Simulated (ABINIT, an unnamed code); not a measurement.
# Au (Gold): phonons and their coupling to the electrons, part 5 of 6

How strong is the electron-phonon coupling in Au (Gold)?

ABINIT 10.8.3; DFT PBE, scalar-relativistic, plane waves, PseudoDojo norm-conserving pseudopotentials.

So far, electron-phonon coupling constant: step 10 (electron-phonon sums) 0.190. Also logarithmic mean frequency weighted by the coupling (K): step 10 112. The relaxed cell has a = 4.154 Å (conventional setting).

The database entry behind the starting cell differs from later determinations by our own check (0.1 to 0.3 % short, probably kX units), so it need not match the best structure at ambient conditions.

**11. Electron-phonon sums**

The same sum with Gaussians of 0.14 eV shows how far λ hangs on the way of summing.

File eph.abi:

```
# electron-phonon driver
optdriver 7
eph_task 1
getwfk_filepath "nscfo_WFK"
getddb_filepath "all_DDB"
getdvdb_filepath "all_DVDB"
ddb_ngqpt 4 4 4
eph_intmeth 1
eph_fsmear 0.005
eph_fsewin 0.15
symdynmat 0
dipdip 0
dipquad 0
quadquad 0
ph_ngqpt 12 12 12
ph_nqshift 1
ph_qshift 0.0 0.0 0.0
ph_intmeth 1
ph_smear 3.0 meV
ph_ndivsm 8
ph_nqpath 3
ph_qpath 
    0.0 0.0 0.0
    0.5 0.0 0.5
    0.625 0.25 0.625
prtphdos 0

# basis, mesh and filling
ecut 32.0
ngkpt 32 32 32
nshiftk 1
shiftk 0.0 0.0 0.0
istwfk *1
occopt 7
tsmear 0.01
nband 16
nstep 100
diemac 1000000.0
prtebands 0
prtgsr 0

# cell and atoms
acell 5.550999284 5.550999284 5.550999284
rprim 
    0.0 0.7071067812 0.7071067812
    0.7071067812 0.0 0.7071067812
    0.7071067812 0.7071067812 0.0
ntypat 1
znucl 79
natom 1
typat 1
xred 
    0.0 0.0 0.0
pp_dirpath "./pseudo"
pseudos "Au.upf"
```

On the command line:

```
$ OMP_NUM_THREADS=1 mpirun -n 16 abinit eph.abi > eph.log
```

eph.abo, the main output file:

```text
[banners, grids, parts of the stress and lines that vanish by symmetry left out]
- input  file    -> eph.abi
- output file    -> eph.abo
- root for input  files -> ephi
- root for output files -> epho

 Symmetries : space group Fm -3 m (#225); Bravais cF (face-center cubic)
================================================================================
 Values of the parameters that define the memory need of the present run
     intxc =       0    ionmov =       0      iscf =       7    lmnmax =       7
     lnmax =       7     mgfft =      30  mpssoang =       4    mqgrid =    3001
     natom =       1  nloc_mem =       1    nspden =       1   nspinor =       1
    nsppol =       1      nsym =      48    n1xccc =    2501    ntypat =       1
    occopt =       7   xclevel =       2
-    mband =          16        mffmem =           1         mkmem =          57
       mpw =        1059          nfft =       27000          nkpt =         897
================================================================================
================================================================================

--------------------------------------------------------------------------------
------------- Echo of variables that govern the present computation ------------
--------------------------------------------------------------------------------
-
- outvars: echo of selected default values
-   iomode0 =  0 , fftalg0 =312 , wfoptalg0 =  0
-
- outvars: echo of global parameters not present in the input file
-  max_nthreads =    1
-
 -outvars: echo values of preprocessed input variables --------
            acell      5.5509992840E+00  5.5509992840E+00  5.5509992840E+00 Bohr
              amu      1.96966540E+02
        ddb_ngqpt        4    4    4
           dipdip           0
          dipquad           0
             ecut      3.20000000E+01 Hartree
       eph_fsewin      1.50000000E-01 Hartree
       eph_fsmear      5.00000000E-03 Hartree
      eph_intmeth           1
-          fftalg         312
           istwfk        1    0    0    0    0    0    0    0    0    0
                         0    0    0    0    0    0    1    0    0    0
                         0    0    0    0    0    0    0    0    0    0
                         0    0    0    0    0    0    0    0    0    0
                         0    0    0    0    0    0    0    0    0    0
                       outvar_i_n : Printing only first  50 k-points.
              ixc     -101130
              kpt      0.00000000E+00  0.00000000E+00  0.00000000E+00
                       3.12500000E-02  0.00000000E+00  0.00000000E+00
                       6.25000000E-02  0.00000000E+00  0.00000000E+00
                       9.37500000E-02  0.00000000E+00  0.00000000E+00
                       [...]
                       outvar_i_n : Printing only first  50 k-points.
         kptrlatt       32    0    0      0   32    0      0    0   32
          kptrlen      1.77631977E+02
P           mkmem          57
            natom           1
            nband          16
            ngfft          30      30      30
             nkpt         897
            nstep         100
             nsym          48
           ntypat           1
              occ      2.000000  2.000000  2.000000  2.000000  2.000000  2.000000
                       2.000000  2.000000  2.000000  1.000000  0.000000  0.000000
                       0.000000  0.000000  0.000000  0.000000
                       2.000000  2.000000  2.000000  2.000000  2.000000  2.000000
                       [...]
                       prtocc : prtvol=0, do not print more k-points.
           occopt           7
        optdriver           7
       ph_intmeth        1
        ph_ndivsm           8
         ph_ngqpt       12   12   12
        ph_nqpath           3
         ph_smear      1.10247967E-04 Hartree
        prtebands           0
           prtgsr           0
         prtphdos           0
         quadquad           0
            rprim      0.0000000000E+00  7.0710678120E-01  7.0710678120E-01
                       7.0710678120E-01  0.0000000000E+00  7.0710678120E-01
                       7.0710678120E-01  7.0710678120E-01  0.0000000000E+00
          spgroup         225
        symdynmat        0
           symrel      1  0  0   0  1  0   0  0  1      -1  0  0   0 -1  0   0  0 -1
                       0 -1  1   0 -1  0   1 -1  0       0  1 -1   0  1  0  -1  1  0
                      -1  0  0  -1  0  1  -1  1  0       1  0  0   1  0 -1   1 -1  0
                       0  1 -1   1  0 -1   0  0 -1       0 -1  1  -1  0  1   0  0  1
                       [...]
            typat      1
              wtk        0.00003    0.00024    0.00024    0.00024    0.00024    0.00024
                         0.00024    0.00024    0.00024    0.00024    0.00024    0.00024
                         0.00024    0.00024    0.00024    0.00024    0.00012    0.00018
                         0.00073    0.00073    0.00073    0.00073    0.00073    0.00073
                       [...]
                       outvars : Printing only first  50 k-points.
            znucl       79.00000

================================================================================

 chkinp: Checking input parameters for consistency.

================================================================================
== DATASET  1 ==================================================================
-   mpi_nproc: 16, omp_nthreads: 1 (-1 if OMP is not activated)

--- !DatasetInfo
iteration_state: {dtset: 1, }
dimensions: {natom: 1, nkpt: 897, mband: 16, nsppol: 1, nspinor: 1, nspden: 1, mpw: 1059, }
cutoff_energies: {ecut:  32.0, pawecutdg:  -1.0, }
electrons: {nelect:   1.90000000E+01, charge:   0.00000000E+00, occopt:   7.00000000E+00, tsmear:   1.00000000E-02, }
meta: {optdriver: 7, eph_task: 1, }
...

 mkfilename: getwfk from: nscfo_WFK

 mkfilename: getddb from: all_DDB

 mkfilename: getdvdb from: all_DVDB

- Reading GS states from WFK file: nscfo_WFK
- Reading DDB from file: all_DDB
- Reading DVDB from file: all_DVDB

  ==== Info on the Cryst% object ====
 Real(R)+Recip(G) space primitive vectors, cartesian coordinates (Bohr,Bohr^-1):
 R(1)=  0.0000000  3.9251492  3.9251492  G(1)= -0.1273837  0.1273837  0.1273837
 R(2)=  3.9251492  0.0000000  3.9251492  G(2)=  0.1273837 -0.1273837  0.1273837
 R(3)=  3.9251492  3.9251492  0.0000000  G(3)=  0.1273837  0.1273837 -0.1273837
 Unit cell volume ucvol=  1.2094795E+02 bohr^3
 Angles (23,13,12)=  6.00000000E+01  6.00000000E+01  6.00000000E+01 degrees
 Time-reversal symmetry is present
 Reduced atomic positions [iatom, xred, symbol]:
    1)    0.0000000  0.0000000  0.0000000  Au

 DDB file with 8 blocks has been read.
- Cannot find dielectric tensor and Born effective charges in DDB file: all_DDB
 Values initialized with zeros.
- Cannot find quadrupole tensor in DDB file: all_DDB
 Values initialized with zeros.
       Homogeneous q point set in the B.Z.
 Grid q points  :       64
  1)   0.00000000E+00  0.00000000E+00  0.00000000E+00
  2)   2.50000000E-01  0.00000000E+00  0.00000000E+00
  3)   5.00000000E-01  0.00000000E+00  0.00000000E+00
  4)  -2.50000000E-01  0.00000000E+00  0.00000000E+00
  5)   0.00000000E+00  2.50000000E-01  0.00000000E+00
  6)   2.50000000E-01  2.50000000E-01  0.00000000E+00
  7)   5.00000000E-01  2.50000000E-01  0.00000000E+00
  8)  -2.50000000E-01  2.50000000E-01  0.00000000E+00
  9)   0.00000000E+00  5.00000000E-01  0.00000000E+00
 10)   2.50000000E-01  5.00000000E-01  0.00000000E+00
 11)   5.00000000E-01  5.00000000E-01  0.00000000E+00
 12)  -2.50000000E-01  5.00000000E-01  0.00000000E+00
 13)   0.00000000E+00 -2.50000000E-01  0.00000000E+00
 14)   2.50000000E-01 -2.50000000E-01  0.00000000E+00
[...]
58)   2.50000000E-01  5.00000000E-01 -2.50000000E-01
 59)   5.00000000E-01  5.00000000E-01 -2.50000000E-01
 60)  -2.50000000E-01  5.00000000E-01 -2.50000000E-01
 61)   0.00000000E+00 -2.50000000E-01 -2.50000000E-01
 62)   2.50000000E-01 -2.50000000E-01 -2.50000000E-01
 63)   5.00000000E-01 -2.50000000E-01 -2.50000000E-01
 64)  -2.50000000E-01 -2.50000000E-01 -2.50000000E-01

 The interatomic forces have been obtained

--- Pseudopotential description ------------------------------------------------
- pspini: atom type   1  psp file is ./pseudo/Au.upf

   6.12448423E+02                                ecore*ucvol(ha*bohr**3)
--------------------------------------------------------------------------------

 Linear tetrahedron method.
 Mesh step:  10.0 (meV) with npts: 14662
 From emin: ***** to emax:  43.9 (eV)
 Number of k-points in the IBZ: 897
 Fermi level:   1.20997118E+01 (eV)
 Total electron DOS at Fermi level in states/eV:   2.93634686E-01
 Total number of electrons at eF:   19.0

- Writing electron DOS to file: epho_EDOS

 ==== Fermi surface info ====
 FS integration done with gaussian method and broadening:  0.1 (meV)
 Total number of k-points in the full mesh: 32768
 For spin: 1
    Number of BZ k-points close to the Fermi surface: 32768 [100.0 %]
    Maximum number of bands crossing the Fermi level: 5
    min band: 7
    Max band: 11

 q-point =    0.000000E+00    0.000000E+00    0.000000E+00
 Mode number    Frequency (Ha)  Linewidth (Ha)  Lambda(q,n)
    1        0.000000E+00    0.000000E+00    0.000000E+00
    2        0.000000E+00    0.000000E+00    0.000000E+00
    3        0.000000E+00    0.000000E+00    0.000000E+00

 q-point =    2.500000E-01    0.000000E+00    0.000000E+00
 Mode number    Frequency (Ha)  Linewidth (Ha)  Lambda(q,n)
    1        1.544875E-04    3.303339E-08    5.513899E-02
    2        1.544875E-04    3.303313E-08    5.513855E-02
    3        4.325761E-04    1.896001E-07    4.036505E-02

 q-point =    5.000000E-01    0.000000E+00    0.000000E+00
 Mode number    Frequency (Ha)  Linewidth (Ha)  Lambda(q,n)
    1        2.453520E-04    4.374449E-08    2.894917E-02
    2        2.453520E-04    4.374430E-08    2.894904E-02
    3        6.298439E-04    1.512295E-07    1.518668E-02

 q-point =    2.500000E-01    2.500000E-01    0.000000E+00
 Mode number    Frequency (Ha)  Linewidth (Ha)  Lambda(q,n)
    1        2.243358E-04    4.671913E-08    3.698193E-02
    2        2.243358E-04    4.671913E-08    3.698193E-02
    3        4.535437E-04    2.944442E-07    5.702388E-02

 q-point =    5.000000E-01    2.500000E-01    0.000000E+00
 Mode number    Frequency (Ha)  Linewidth (Ha)  Lambda(q,n)
    1        2.896088E-04    1.355984E-07    6.440552E-02
[...]
q-point =   -2.500000E-01    2.500000E-01    0.000000E+00
 Mode number    Frequency (Ha)  Linewidth (Ha)  Lambda(q,n)
[...]
3        5.295400E-04    3.330005E-07    4.730853E-02

 q-point =    5.000000E-01    5.000000E-01    0.000000E+00
 Mode number    Frequency (Ha)  Linewidth (Ha)  Lambda(q,n)
    1        3.507154E-04    7.944145E-08    2.572940E-02
    2        3.507154E-04    7.944145E-08    2.572940E-02
    3        6.117899E-04    3.525458E-07    3.752347E-02

 q-point =   -2.500000E-01    5.000000E-01    2.500000E-01
 Mode number    Frequency (Ha)  Linewidth (Ha)  Lambda(q,n)
    1        3.372135E-04    3.817855E-07    1.337524E-01
    2        4.789132E-04    3.207841E-07    5.571746E-02
    3        4.789132E-04    3.207891E-07    5.571833E-02

 lambda=   0.1605

== END DATASET(S) ==============================================================
================================================================================

 -outvars: echo values of variables after computation
            acell      5.5509992840E+00  5.5509992840E+00  5.5509992840E+00 Bohr
           etotal      0.0000000000E+00
            fcart      0.0000000000E+00  0.0000000000E+00  0.0000000000E+00
           strten      0.0000000000E+00  0.0000000000E+00  0.0000000000E+00
================================================================================
```

This step gave:

| Item | Value |
| --- | --- |
| electron-phonon coupling constant | 0.1605 |
| logarithmic mean frequency weighted by the coupling | 104.8 K |

Couplings of single modes at the solved wavevectors; frequencies and widths converted from Hartree. Mode couplings:

```tsv
q (fractions)	mode	frequency (cm⁻¹)	lambda	linewidth (GHz)
0.25 0 0	1	33.9	0.0551	0.22
0.25 0 0	2	33.9	0.0551	0.22
0.25 0 0	3	94.9	0.0404	1.25
0.5 0 0	1	53.8	0.0289	0.29
0.5 0 0	2	53.8	0.0289	0.29
0.5 0 0	3	138.2	0.0152	1
0.25 0.25 0	1	49.2	0.037	0.31
0.25 0.25 0	2	49.2	0.037	0.31
0.25 0.25 0	3	99.5	0.057	1.94
0.5 0.25 0	1	63.6	0.0644	0.89
0.5 0.25 0	2	77.2	0.0985	2.01
0.5 0.25 0	3	124.2	0.0215	1.14
-0.25 0.25 0	1	49.8	0.0354	0.3
-0.25 0.25 0	2	76.7	0.0694	1.4
-0.25 0.25 0	3	116.2	0.0473	2.19
0.5 0.5 0	1	77	0.0257	0.52
0.5 0.5 0	2	77	0.0257	0.52
0.5 0.5 0	3	134.3	0.0375	2.32
-0.25 0.5 0.25	1	74	0.1338	2.51
-0.25 0.5 0.25	2	105.1	0.0557	2.11
-0.25 0.5 0.25	3	105.1	0.0557	2.11
```

ω_log is not in the output file: it is worked out here from the mode couplings with the weights of the stars. The run also writes an interpolated α²F; it is smeared by 3 meV, which distorts soft spectra, and is not used here.

λ sums to 0.16 on the q mesh, where the acoustic modes at Γ count as zero, against 0.19 by tetrahedra; the strongest single coupling, 0.13, is that of mode 1 at q = (-0.25 0.5 0.25).

**12. Coupling on the Fermi surface**

The same sum with Gaussians of 0.27 eV shows how far λ hangs on the way of summing.

eph.abi, as its differences from that of step 11:

```diff
@@ -8,3 +8,3 @@
 eph_intmeth 1
-eph_fsmear 0.005
+eph_fsmear 0.01
 eph_fsewin 0.15
```

eph.abo, the main output file:

```text
[banners, grids, parts of the stress and lines that vanish by symmetry left out]
- input  file    -> eph.abi
- output file    -> eph.abo
- root for input  files -> ephi
[...]
Symmetries : space group Fm -3 m (#225); Bravais cF (face-center cubic)
[...]
mpw =        1059          nfft =       27000          nkpt =         897
[...]
== DATASET  1 ==================================================================
[...]
cutoff_energies: {ecut:  32.0, pawecutdg:  -1.0, }
[...]
Total number of k-points in the full mesh: 32768
[...]
lambda=   0.1920
[...]
fcart      0.0000000000E+00  0.0000000000E+00  0.0000000000E+00
           strten      0.0000000000E+00  0.0000000000E+00  0.0000000000E+00
================================================================================

[key lines of the parts left out:]
Fermi level:   1.20997118E+01 (eV)
```

Numbers from this step:

| Property | Result |
| --- | --- |
| electron-phonon coupling constant | 0.192 |
| logarithmic mean frequency weighted by the coupling | 104.5 K |

Couplings of single modes at the solved wavevectors; frequencies and widths converted from Hartree. Mode couplings:

```tsv
q (fractions)	mode	frequency (cm⁻¹)	lambda	linewidth (GHz)
0.25 0 0	1	33.9	0.0637	0.25
0.25 0 0	2	33.9	0.0637	0.25
0.25 0 0	3	94.9	0.0486	1.5
0.5 0 0	1	53.8	0.0324	0.32
0.5 0 0	2	53.8	0.0324	0.32
0.5 0 0	3	138.2	0.0274	1.79
0.25 0.25 0	1	49.2	0.041	0.34
0.25 0.25 0	2	49.2	0.041	0.34
0.25 0.25 0	3	99.5	0.0512	1.74
0.5 0.25 0	1	63.6	0.0837	1.16
0.5 0.25 0	2	77.2	0.1083	2.21
0.5 0.25 0	3	124.2	0.0273	1.45
-0.25 0.25 0	1	49.8	0.0499	0.42
-0.25 0.25 0	2	76.7	0.0916	1.85
-0.25 0.25 0	3	116.2	0.0505	2.34
0.5 0.5 0	1	77	0.0312	0.63
0.5 0.5 0	2	77	0.0312	0.63
0.5 0.5 0	3	134.3	0.0407	2.51
-0.25 0.5 0.25	1	74	0.1679	3.15
-0.25 0.5 0.25	2	105.1	0.0688	2.61
-0.25 0.5 0.25	3	105.1	0.0688	2.61
```

ω_log is not in the output file: it is worked out here from the mode couplings with the weights of the stars. The run also writes an interpolated α²F; it is smeared by 3 meV, which distorts soft spectra, and is not used here.

λ sums to 0.19 on the q mesh, where the acoustic modes at Γ count as zero, against 0.19 by tetrahedra; the strongest single coupling, 0.17, is that of mode 1 at q = (-0.25 0.5 0.25).

**13. The ways of summing compared**

On a dense enough mesh, tetrahedra and narrow Gaussians give the same coupling.

λ by way of summing:

```tsv
Fermi-surface sums	lambda (q mesh)	ω_log (K)
tetrahedra	0.1902	111.9
Gaussian 0.005 Ha	0.1605	104.8
Gaussian 0.01 Ha	0.192	104.5
```

An estimate of Tc was made after this but is left out, as negligible.

On the q mesh λ spans 0.16 to 0.19, so the value hangs on the way of summing and is not settled.

(Continued in part 6 of 6.)

[Host names and launcher messages were left out of these logs when they were recorded.]

[Logs are printed without paths, hosts, clocks, repeated set-up lines and the standing remarks that a program may print on its own settings, such as how far it seeks lower states.]

[Hosts, paths, dates, database ids (printed as entryN), source tags and the programs' standing remarks are cut or masked in the printed files.]
